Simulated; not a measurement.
# YPO4 (I4_1/amd):H_i (+1), local modes and isotope shifts

Aim: the vibrational modes that H_i brings to YPO4 (I4_1/amd) at charge +1. Model: a cell of 48 host atoms with 1 H put in, relaxed beforehand.

Program: an electronic-structure code. Level of theory: plane-wave PAW DFT, r2SCAN; finite-displacement force constants among the atoms nearest to a defect, the others at rest. Results are calculated unless marked as measured.

### 1. The structure

The cell holds 49 atoms: 8 Y, 8 P, 32 O and 1 H. Its edges and angles: a = 9.163 Å, b = 9.163 Å, c = 9.764 Å, α = 57.8°, β = 57.8°, γ = 64.4°. It derives from YPO4 (space group I4_1/amd). Nearest the centre at fractional (0.839, 0.286, 0.911): H49 at 0.85 Å, O28 at 1.63 Å, O35 at 1.79 Å, O17 at 1.95 Å, O40 at 1.97 Å, Y8 at 2.36 Å, Y1 at 2.43 Å, O31 at 2.82 Å. The cell carries charge +1.

The cell's shortest repeat is 9.2 Å.

### 2. Vibrational modes, charge +1

Forces under small displacements give the force constants. A mode that lives on the defect needs only the atoms around it, at up to six displacements each.

The 6 atoms nearest to the defect's light atom are displaced in turn, the others stay at rest.

Input file phon.qp1/input.yaml:

```yaml
crystal:
  lattice:
    - [0.0, 6.90443984, 6.02479519]
    - [6.90443984, 0.0, 6.02479519]
    - [6.90443984, 6.90443984, 0.0]
  atoms:
    - { symbol: "Y", position: [0.00888982197, -0.01399015232, -0.00422357474] }
    - { symbol: "Y", position: [0.25101437315, 0.24875509797, 0.24799035284] }
    - { symbol: "Y", position: [0.49743347522, 0.49928037372, 0.50223419734] }
    - { symbol: "Y", position: [0.74910533404, 0.75539106959, 0.74370959823] }
    - { symbol: "Y", position: [0.12764087351, 0.62666191033, 0.86852166996] }
    - { symbol: "Y", position: [0.37711249732, 0.87379328847, 0.12424138946] }
    - { symbol: "Y", position: [0.61656039704, 0.12201958921, 0.380908012] }
    - { symbol: "Y", position: [0.87730679586, 0.37326544154, 0.62035764009] }
    - { symbol: P, position: [0.12577041181, 0.62335061894, 0.37457184526] }
    - { symbol: P, position: [0.37552397747, 0.87251159003, 0.62166403895] }
    - { symbol: P, position: [0.62630863521, 0.12472659195, 0.87415837931] }
    - { symbol: P, position: [0.86710798082, 0.3944809752, 0.12308753101] }
    - { symbol: P, position: [0.00072655931, 0.00133406262, 0.49388057509] }
    - { symbol: P, position: [0.24726537763, 0.24803490837, 0.75195905474] }
    - { symbol: P, position: [0.49915800871, 0.49939543217, 0.00178443122] }
    - { symbol: P, position: [0.75083200603, 0.74918747912, 0.25011469724] }
    - { symbol: O, position: [0.08249300502, 0.2527991776, 0.74252683083] }
    - { symbol: O, position: [0.3396541218, 0.50368906602, 0.98505278514] }
    - { symbol: O, position: [0.58633182359, 0.75496771589, 0.2400111929] }
    - { symbol: O, position: [0.83703347555, 0.0091121342, 0.47963126046] }
    - { symbol: O, position: [0.2103645221, 0.87799331423, 0.79023924983] }
    - { symbol: O, position: [0.46126851242, 0.13005831141, 0.04304337933] }
    - { symbol: O, position: [0.70835648828, 0.37736171547, 0.2957027531] }
    - { symbol: O, position: [0.95970462683, 0.629077994, 0.54306425166] }
    - { symbol: O, position: [0.13199384519, 0.458577088, 0.36388162987] }
    - { symbol: O, position: [0.38037502307, 0.70806798105, 0.61297109362] }
    - { symbol: O, position: [0.63181324892, 0.96103469351, 0.86248380415] }
    - { symbol: O, position: [0.86292970345, 0.2420542722, 0.08381228476] }
    - { symbol: O, position: [0.00484476826, 0.8362516612, 0.66308874746] }
    - { symbol: O, position: [0.25147562006, 0.08340557456, 0.92169791545] }
    - { symbol: O, position: [0.50147850839, 0.33611522353, 0.17346403532] }
    - { symbol: O, position: [0.75489567596, 0.58437692196, 0.41937082749] }
    - { symbol: O, position: [0.16996464993, 0.99218977732, 0.32959431346] }
    - { symbol: O, position: [0.41682651362, 0.2378569835, 0.58744363449] }
    - { symbol: O, position: [0.67961094696, 0.47738110089, 0.84778297103] }
    - { symbol: O, position: [0.92126452815, 0.73484893977, 0.08651187066] }
    - { symbol: O, position: [0.0416797018, 0.35985237219, 0.12722751914] }
    - { symbol: O, position: [0.29428909587, 0.61419134765, 0.38067649646] }
    - { symbol: O, position: [0.54343785264, 0.86224481805, 0.62908099257] }
    - { symbol: O, position: [0.79535189169, 0.1143790264, 0.88094632857] }
    - { symbol: O, position: [0.11695270842, 0.79220112214, 0.20898684002] }
    - { symbol: O, position: [0.36588952043, 0.04172997517, 0.4577167114] }
    - { symbol: O, position: [0.61660283841, 0.29449698973, 0.70949871625] }
    - { symbol: O, position: [0.85599009037, 0.56204660672, 0.96246324715] }
    - { symbol: O, position: [0.23674908582, 0.4175628861, 0.75728935455] }
    - { symbol: O, position: [0.48929976816, 0.67081243855, 0.00182231971] }
    - { symbol: O, position: [0.74479254066, 0.91907279852, 0.25262674465] }
    - { symbol: O, position: [0.99076699548, 0.16959218659, 0.50079533109] }
    - { symbol: H, position: [0.80706783671, 0.30859534419, 0.99745522673] }
  host:
    repeats: [1, 1, 1]
    atoms:
      - { symbol: "Y", position: [0.0, 0.0, 0.0] }
      - { symbol: "Y", position: [0.25, 0.25, 0.25] }
      # ... 46 more atoms of the perfect host
total_charge: 1
basis:
  ecutwfc: 500
  xc_grid: 2
hamiltonian:
  xc: r2scan
kpoints:
  mp_grid: { grid: [1, 1, 1] }
scf:
  occupations: { method: fermi_dirac, width: 0.01 }
  max_iter: 80
output: {}
checkpoint:
  read: "../qp1.relax_smeared.run"
  write: "../phon.qp1.run"
  compress: false
  write_wavefunctions: false
  write_every: 100000
phonons:
  supercell: [1, 1, 1]
  displaced_sites: [11, 27, 30, 34, 43, 48]
```

Started as:

```sh
> dft run input.yaml --threads 4 --pin off --max-ram 7536MiB --backend cpu --events-out ev --progress --plain --runs-dir out
```

Numbers of over 12 decimals in the logs are rounded to 6 here.

Log:

```text
[... repeated set-up lines and file paths are left out, and long positions are rounded to six places ...]
Warning: basis.xc_grid 2: finite-displacement phonons take 5 at the least, and a number is run as typed, so the frequencies can be off [figures from the program's tests cut]
Engine: dft, x86_64-unknown-linux-gnu
Pseudopotentials: kind: paw
Pseudopotential: Y, paw, valence charge 11, recommended cutoff 500 eV (meta_gga), Y.paw
Pseudopotential: P, paw, valence charge 5, recommended cutoff 500 eV (meta_gga), P.paw
Pseudopotential: O, paw, valence charge 6, recommended cutoff 500 eV (meta_gga), O.paw
Pseudopotential: H, paw, valence charge 1, recommended cutoff 500 eV (meta_gga), H.paw
Functional definition: r2SCAN
  parameter k0 = 0.174
  parameter k1 = 0.065
  parameter a1 = 4.9479
  exchange = r2scan_x(k0 = k0, k1 = k1, a1 = a1)
  correlation = r2scan_c
Crystal: 49 atoms, lattice volume = 574.420 Å³
Basis set: ecut = 500 eV, 14653 PW (Γ), exchange–correlation on 144×144×144 points (8 copies of the dense FFT grid, shifted against one another)
Bands: 209, of which v1, the nominal top of the filled ones, is band 160 counted from 1 (159 counted from 0)
Symmetry: 1 space group operations
k-points: 1
Non-local potential: Y, projectors of the file, l = 0: 3, l = 1: 2, l = 2: 2, l = 3: 1
Non-local potential: P, projectors of the file, l = 0: 2, l = 1: 2, l = 2: 2
Non-local potential: O, projectors of the file, l = 0: 2, l = 1: 2, l = 2: 1
Non-local potential: H, projectors of the file, l = 0: 2, l = 1: 1
PAW form: soft (Blöchl's): semilocal exchange-correlation on the pseudo side does not see the compensation charge
PAW frozen core: Y, regenerated for the run's functional (the file was generated under x = pbe(κ = 0.804, μ = 0.219515), c = pbe(β = 0.066725))
PAW frozen core: P, regenerated for the run's functional (the file was generated under x = pbe(κ = 0.804, μ = 0.219515), c = pbe(β = 0.066725))
PAW frozen core: O, regenerated for the run's functional (the file was generated under x = pbe(κ = 0.804, μ = 0.219515), c = pbe(β = 0.066725))
PAW one-centre angular grid: Y, 590 points (default); XC on 160 Gauss nodes
PAW one-centre angular grid: P, 302 points (default); XC on 160 Gauss nodes
PAW one-centre angular grid: O, 302 points (default); XC on 160 Gauss nodes
PAW one-centre angular grid: H, 302 points (default); XC on 160 Gauss nodes
Initial density: read from a saved state, or passed on in memory by an earlier SCF of this step, an earlier step, the calling program or the single point that the run made first
Initial wavefunctions: those read from a saved state, or passed on in memory by an earlier step or the calling program
Functional: x = r2scan, c = r2scan; τ floored in thin density (d = 2e-4 eV/Å³)
iter 1 solved again at ethr=4.24e-12 eV; its pass at ethr=3.10e-3 eV (dr2=1.36e-8 eV) is discarded
SCF iter   1: F=—  HF=-55245.596533 eV  |F-HF|=—  |Δ(HF+E_count)|=         —  Δρ=1.89e-6  dr2=1.36e-8  dr2_τ=1.20e-9  ethr=4.24e-12  ⟨swp⟩=3.0  Hψ=594  notcnv=0
preconditioner: auto → Resta (q_TF=auto, 2.475 Å⁻¹)  ε∞=3.3  [insulator: Δε(μ)=6.657 eV  Ē_g=17.849 eV  σ=0.010 eV  W_gap=1.00  n_scr=152 (ndim 8)  ℏωp=27.0 eV  f_vac=0.041  D(μ)=0.00/eV (n_scr^D=0)  ε∞_Penn≈3.3]
SCF iter   2: F=—  HF=-55245.596533 eV  |F-HF|=—  |Δ(HF+E_count)|=   6.16e-9  Δρ=1.12e-6  dr2=5.49e-9  dr2_τ=5.27e-10  ethr=4.24e-12  ⟨swp⟩=2.0  Hψ=210  notcnv=0
SCF iter   3: F=—  HF=-55245.596533 eV  |F-HF|=—  |Δ(HF+E_count)|=   4.47e-9  Δρ=1.27e-7  dr2=1.07e-10  dr2_τ=3.61e-10  ethr=1.71e-12  ⟨swp⟩=2.0  Hψ=361  notcnv=0
SCF iter   4: F=-55245.596533 eV  HF=-55245.596533 eV  |F-HF|=1.46e-11  |Δ(HF+E_count)|=  3.78e-10  Δρ=9.75e-8  dr2=4.00e-11  dr2_τ=1.24e-11  ethr=1.00e-12  ⟨swp⟩=5.0  Hψ=681  notcnv=0
SCF 1 converged in 4 iterations: F = -55245.596533 eV  dr2 = 4.00e-11
[...]
SCF 8 converged in 4 iterations: F = -55245.596456 eV  dr2 = 2.99e-12
[...]
SCF 9 converged in 8 iterations: F = -55245.596421 eV  dr2 = 4.77e-12
[...]
SCF 10 converged in 4 iterations: F = -55245.596439 eV  dr2 = 3.65e-12
[...]
SCF 11 converged in 8 iterations: F = -55245.596511 eV  dr2 = 4.44e-12
[...]
SCF 12 converged in 5 iterations: F = -55245.596513 eV  dr2 = 9.22e-13
[...]
SCF 13 converged in 8 iterations: F = -55245.596469 eV  dr2 = 2.32e-12
[...]
SCF 14 converged in 4 iterations: F = -55245.596469 eV  dr2 = 3.18e-12
[...]
SCF 34 converged in 4 iterations: F = -55245.596379 eV  dr2 = 3.74e-12
[...]
SCF 35 converged in 9 iterations: F = -55245.596325 eV  dr2 = 1.97e-12
[...]
SCF 36 converged in 4 iterations: F = -55245.596296 eV  dr2 = 2.86e-12
[...]
SCF 37 converged in 9 iterations: F = -55245.596300 eV  dr2 = 1.98e-12
[...]
SCF 38 converged in 4 iterations: F = -55245.596302 eV  dr2 = 2.14e-12
SCF converged after 2 iterations
Free energy (F): -55245.596533 eV
Harris-Foulkes:  -55245.596533 eV  (|F-HF|=7.28e-12)
Internal energy: -55245.596533 eV  (E = F + TS)
E sigma→0 (E₀):  -55245.596533 eV
Fermi energy:    9.686334 eV
--- Per-component energies (eV) ---
  E_band       = -1443.304438
  E_kinetic    = 8802.212364
  E_local      = -17047.562489  (includes V_loc(G=0)·N_el)
  E_nonlocal   = 2147.081872
  E_hartree    = 5863.606534
  E_xc         = -4209.860147
  E_vxc        = -5760.001166  (∫ρ·V_xc dr)
  E_paw        = -32473.451016  (= ΣΔE_a)
  E_vpaw       = -1661.805106  (= ΣTr[D̂ρ^β])
  E_aug_tail   = 0.032437  (compensation charges beyond the density's cutoff)
  E_vtau       = 349.524583  (kinetic-family band-sum trace: ∫τ·v_τ [+ j·A + Jᵃ·Aᵃ] dr)
  E_ewald      = -18324.675613
  E_core_change = -2.980474  (= ΣΔE_core)
  E_smearing   = -0.000000  (= −TS)
  E_closure    = -0.000000  (closes the sum)
  E_deformation_potential = 16.351435  (in the stress; not in F)
  Σ components = -55245.596533   (vs F -55245.596533, Δ=0.00e0)
--- Forces (eV/Å), atoms counted from 1 ---
  atom   1  Y     -0.00242782     0.00124740    -0.00015475
  atom   2  Y      0.00177450    -0.00007830    -0.00103704
  [... 5 atoms left out ...]
  atom   8  Y      0.00330342     0.00126593    -0.00086119
  [... 3 atoms left out ...]
  atom  12  P      0.00029189     0.00601251    -0.00040795
  [... 2 atoms left out ...]
  atom  15  P      0.00494539     0.00080161    -0.00071069
  [... 1 atom left out ...]
  atom  17  O     -0.00359882     0.00104465    -0.00001110
  [... 10 atoms left out ...]
  atom  28  O     -0.00017524    -0.00670362     0.00972191
  [... 2 atoms left out ...]
  atom  31  O     -0.00339878     0.00269492     0.00252909
  [... 3 atoms left out ...]
  atom  35  O     -0.00353194    -0.00034019    -0.00007728
  [... 4 atoms left out ...]
  atom  40  O     -0.00039937     0.00055490     0.00009743
  [... 8 atoms left out ...]
  atom  49  H     -0.00176157     0.00348455    -0.00700826
  max |Σ_I F_I| component: 7.47e-4 eV/Å
--- Band table (eV) ---
  k-point 0: bands = ["-34.8652", "-34.7633", "-34.7300", "-34.6427", [... 201 left out ...] "16.9219", "16.9714", "17.0259", "17.0759"]
--- Phonons: 36 displaced members + reference (amplitude 0.0025 Å, Σ member SCF iterations 221) ---
  symmetry images taken by strict's conditions (phonons.symmetry_images: auto; settled by no image being taken that strict refuses)
  force constants formed among 6 of 49 sites (P 11, O 27, O 30, O 34, O 43, H 48); the other 43 at rest. The modes move the named sites alone.
  the frequencies, the zero-point energy and the sums are of the block with the acoustic sum rule laid on its rows. Row sums over every site: 2.0e-2 eV/Å² at the most
  transpose residual: 3.2e-4 eV/Å²
  largest component of a force at the reference: 9.7e-3 eV/Å on a named site, 4.9e-3 eV/Å on a site at rest
  frequencies among the named sites at Γ of the cell (cm⁻¹): 220.08 268.32 335.71 345.61 368.21 403.38 439.63 462.76 482.04 576.48 734.68 778.22 831.57 849.27 896.41 1108.93 1294.18 3252.22
  unstable modes among the named sites: 0
  frequencies as built, with no sum rule (cm⁻¹): 220.17 268.49 335.77 345.95 367.99 403.35 439.75 462.74 482.06 576.54 734.12 778.23 831.64 849.28 896.52 1108.93 1294.29 3252.22
  zero-point energy: 0.846049 eV/cell   skipped modes (ω ≤ 0): 0
  not written: the harmonic force-constant file, the file of eigenvectors (these modes' are written with the force constants), the density of states and the dispersion, which are of every site
```

Wall time 2.1 min (4 threads of Intel Xeon Platinum 8488C (Sapphire Rapids), shared host); peak memory 1.1 GiB.

Frequencies (cm⁻¹): 220, 268, 336, 346, 368, 403, 440, 463, 482, 576, 735, 778, 832, 849, 896, 1109, 1294, 3252.

The highest modes, neighbours within 0.3 cm⁻¹ together, with the atoms that hold the largest share of the mass-weighted motion:

| mode (cm⁻¹) | modes | mostly on | share |
| --- | --- | --- | --- |
| 3252 | 1 | H49 | 0.94 |
| 1294 | 1 | H49 | 0.89 |
| 1109 | 1 | O44 | 0.63 |
| 896 | 1 | 2 O atoms | 0.99 |
| 849 | 1 | P12 | 0.62 |
| 832 | 1 | 2 O atoms | 0.68 |
| 778 | 1 | O28 | 0.50 |
| 735 | 1 | H49 | 0.79 |
| 576 | 1 | P12 | 0.45 |
| 482 | 1 | 4 O atoms | 0.75 |
| 463 | 1 | 3 O atoms | 0.95 |
| 440 | 1 | 4 O atoms | 0.93 |

Displacements in the mode at 3252 cm⁻¹, the longest set to 1:

| atom | x | y | z |
| --- | --- | --- | --- |
| H49 | -0.17 | -0.98 | 0.05 |
| O28 | 0.01 | 0.06 | 0.00 |

The same force constants with one atom's mass changed (harmonic; one of equivalent atoms and modes; a selection: the three modes with most weight on each atom were tried, and rows pass where the shift fits the atom's share). 0.113 u is the muon, whose zero-point motion makes the harmonic value poor.

| atom | mass (u) | new mass (u) | mode (cm⁻¹) | with the new mass (cm⁻¹) | old over new |
| --- | --- | --- | --- | --- | --- |
| H49 | 1.008 | 0.113 | 3252 | 9441 | 0.344 |
| H49 | 1.008 | 0.113 | 1294 | 3728 | 0.347 |
| H49 | 1.008 | 2.014 | 3252 | 2369 | 1.373 |
| H49 | 1.008 | 2.014 | 1294 | 953 | 1.359 |
| H49 | 1.008 | 2.014 | 735 | 583 | 1.260 |
| H49 | 1.008 | 3.016 | 3252 | 1991 | 1.633 |
| O28 | 15.999 | 17.999 | 778 | 756 | 1.029 |
| O35 | 15.999 | 17.999 | 440 | 423 | 1.039 |
| O28 | 15.999 | 17.999 | 368 | 355 | 1.037 |
| O35 | 15.999 | 17.999 | 346 | 336 | 1.028 |
| O28 | 15.999 | 17.999 | 336 | 324 | 1.037 |
| O35 | 15.999 | 17.999 | 268 | 260 | 1.031 |

### 3. Summary of results

```yaml
atoms_displaced: 6
highest_modes: 3252, 1294, 1109, 896 cm⁻¹
highest_mode_lies_on: H49, share 0.94
```

In words: The highest mode among the displaced atoms lies at 3252 cm⁻¹, with a share of 0.94 on H49. More than 3 % above the host's highest zone-centre mode (1180 cm⁻¹, from a linear-response run of the host's unit cell, which may be at another functional or a lower cutoff, so it is good to some per cent) lie 3252 cm⁻¹ (H49), 1294 cm⁻¹ (H49). A mode above the host's spectrum can't spread into the crystal, and holding atoms can only lower the highest mode, so that one is local unless the host has higher modes off the zone centre. In the relaxed cell the nearest neighbours of H49 are O28 at 0.99 Å, O35 at 1.93 Å and P12 at 2.13 Å. Deuterium moves the 3252 cm⁻¹ mode to 2369 cm⁻¹, a ratio of 1.373 against √2 = 1.414 for a hydrogen on a fixed wall. These values are harmonic: anharmonicity lowers a free stretch of hydrogen by some per cent, and for hydrogen in a short hydrogen bond or a bridge it is much larger. Limits: harmonic modes at zero temperature, the far atoms held, one cell of 49 atoms sampled at the zone centre, and r2SCAN's own bond lengths, which move frequencies by a few per cent. The run warns that the grid of the exchange–correlation energy is coarse for finite displacements.

[Logs are printed without paths, hosts, clocks, repeated set-up lines and the standing remarks that a program may print on its own settings, such as how far it seeks lower states.]

[Hosts, paths, dates, database ids (printed as entryN), source tags and the programs' standing remarks are cut or masked in the printed files.]

[For some hosts the program warned that the k-mesh of the response run may be too coarse for force constants and the static dielectric constant; such warnings are not shown here.]
